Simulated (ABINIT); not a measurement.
# Ag (Silver): vibrational entropy S against temperature, fitted and tested on a withheld row

System: Ag (Silver), 1 Ag in the cell, space group Fm-3m. Cell as run: a = 2.934, b = 2.934, c = 2.934 Å, angles 60.0, 60.0, 60.0°, 1 atoms. From the study “Ag (Silver): phonons and their coupling to the electrons”.

Method: DFT PBE, scalar-relativistic, plane waves, PseudoDojo norm-conserving pseudopotentials (ABINIT 10.8.3). Settings shared by all rows: cutoff 37 Ha, 12×12×12 k-mesh, nonlocal form Legendre, Gaussian occupations, smearing width 0.01 Ha, 4×4×4 q-mesh, DOS mesh 19×19×19. These meshes don't fix the electron-phonon coupling of Ag (Silver): λ on the q mesh runs from 0.13 to 0.17 with the way of summing, weak coupling throughout. The base run prints -1.8 GPa, mostly the error of a finite basis; the relaxation, with a smoothed and higher cutoff, had brought the cell to rest. An error of this size shows a cutoff that is short for these files. These are harmonic frequencies at zero temperature: anharmonic shifts and linewidths and thermal expansion are left out.

Harmonic thermodynamic functions per atom, summed over the density of states scaled to three modes an atom; melting is ignored.

Computed values, one withheld:

| temperature (K) | vibrational entropy S (J/mol-atom/K) |
| --- | --- |
| 0 | 0.00 |
| 50 | 7.14 |
| 100 | 19.18 |
| 200 | 34.82 |
| 300 | 44.60 |
| 400 | 51.66 |
| 500 | 57.18 |
| 600 | 61.69 |
| 700 | ? |
| 800 | 68.84 |
| 900 | 71.77 |
| 1000 | 74.39 |

**Question.** What vibrational entropy S should the row at temperature = 700 K hold? Fit a suitable law to the other rows.

**Law.** At high temperature the harmonic entropy is S = 3R [ln(T/θ₀) + 1] + b/T², with kθ₀ the geometric mean of ħω, so S − 3R ln T is a straight line in 1/T² (3R = 24.943 J/(mol K), T in K). Only rows from 300 K up are used. In symbols, S − 3R ln T = c0 + c1 (10⁴/T²), with vibrational entropy S in J/mol-atom/K.

**Fit.** Least squares on 7 rows: the means are 0.0399084 for 10⁴/T² and -97.8398 for S − 3R ln T; the sums about the means are Sxx = 0.00797109 and Sxy = 0.0188992. So c1 = Sxy/Sxx = 2.371 and c0 = -97.8398 − c1 × 0.0399084 = -97.9344.

| temperature (K) | 10⁴/T² | S − 3R ln T | computed | fit | computed − fit |
| --- | --- | --- | --- | --- | --- |
| 300 | 0.11111 | -97.6717 | 44.60 | 44.601 | -0.001 |
| 400 | 0.0625 | -97.7875 | 51.66 | 51.661 | -0.001 |
| 500 | 0.04 | -97.8335 | 57.18 | 57.174 | 0.006 |
| 600 | 0.027778 | -97.8712 | 61.69 | 61.693 | -0.003 |
| 800 | 0.015625 | -97.8969 | 68.84 | 68.840 | 0.000 |
| 900 | 0.012346 | -97.9049 | 71.77 | 71.770 | 0.000 |
| 1000 | 0.01 | -97.9129 | 74.39 | 74.392 | -0.002 |

The intercept is 3R (1 − ln θ₀), so θ₀ = exp(1 − c0/3R) = 138 K, or 95.8 cm⁻¹.

**Prediction.** At temperature = 700 K, 10⁴/T² = 0.020408, the fit gives S − 3R ln T = -97.8860, so the law predicts 65.520 J/mol-atom/K. The computed value is 65.52 J/mol-atom/K, within one unit of its last digit of the prediction. The row lies between fitted rows, so this is an interpolation.

Wall times in the study that this comes from, which may hold more runs than are used here (ABINIT, PBE, Ag, 1 atom, k-mesh 12×12×12, cutoff 37 Ha), on shared hosts:

| run | q-mesh | hardware | wall time |
| --- | --- | --- | --- |
| single point | – | 16 MPI ranks of Arm Neoverse V2 | 3.8 s |
| phonons by linear response | 4×4×4 | 16 MPI ranks of Arm Neoverse V2 | 8.1 min |
| phonon density of states | 4×4×4 | 1 thread of Arm Neoverse V2 | 0.63 s |

Each time is that of one step. Some steps read the files of earlier runs, which need not all be listed here.

[Hosts, paths, dates, database ids (printed as entryN), source tags and the programs' standing remarks are cut or masked in the printed files.]
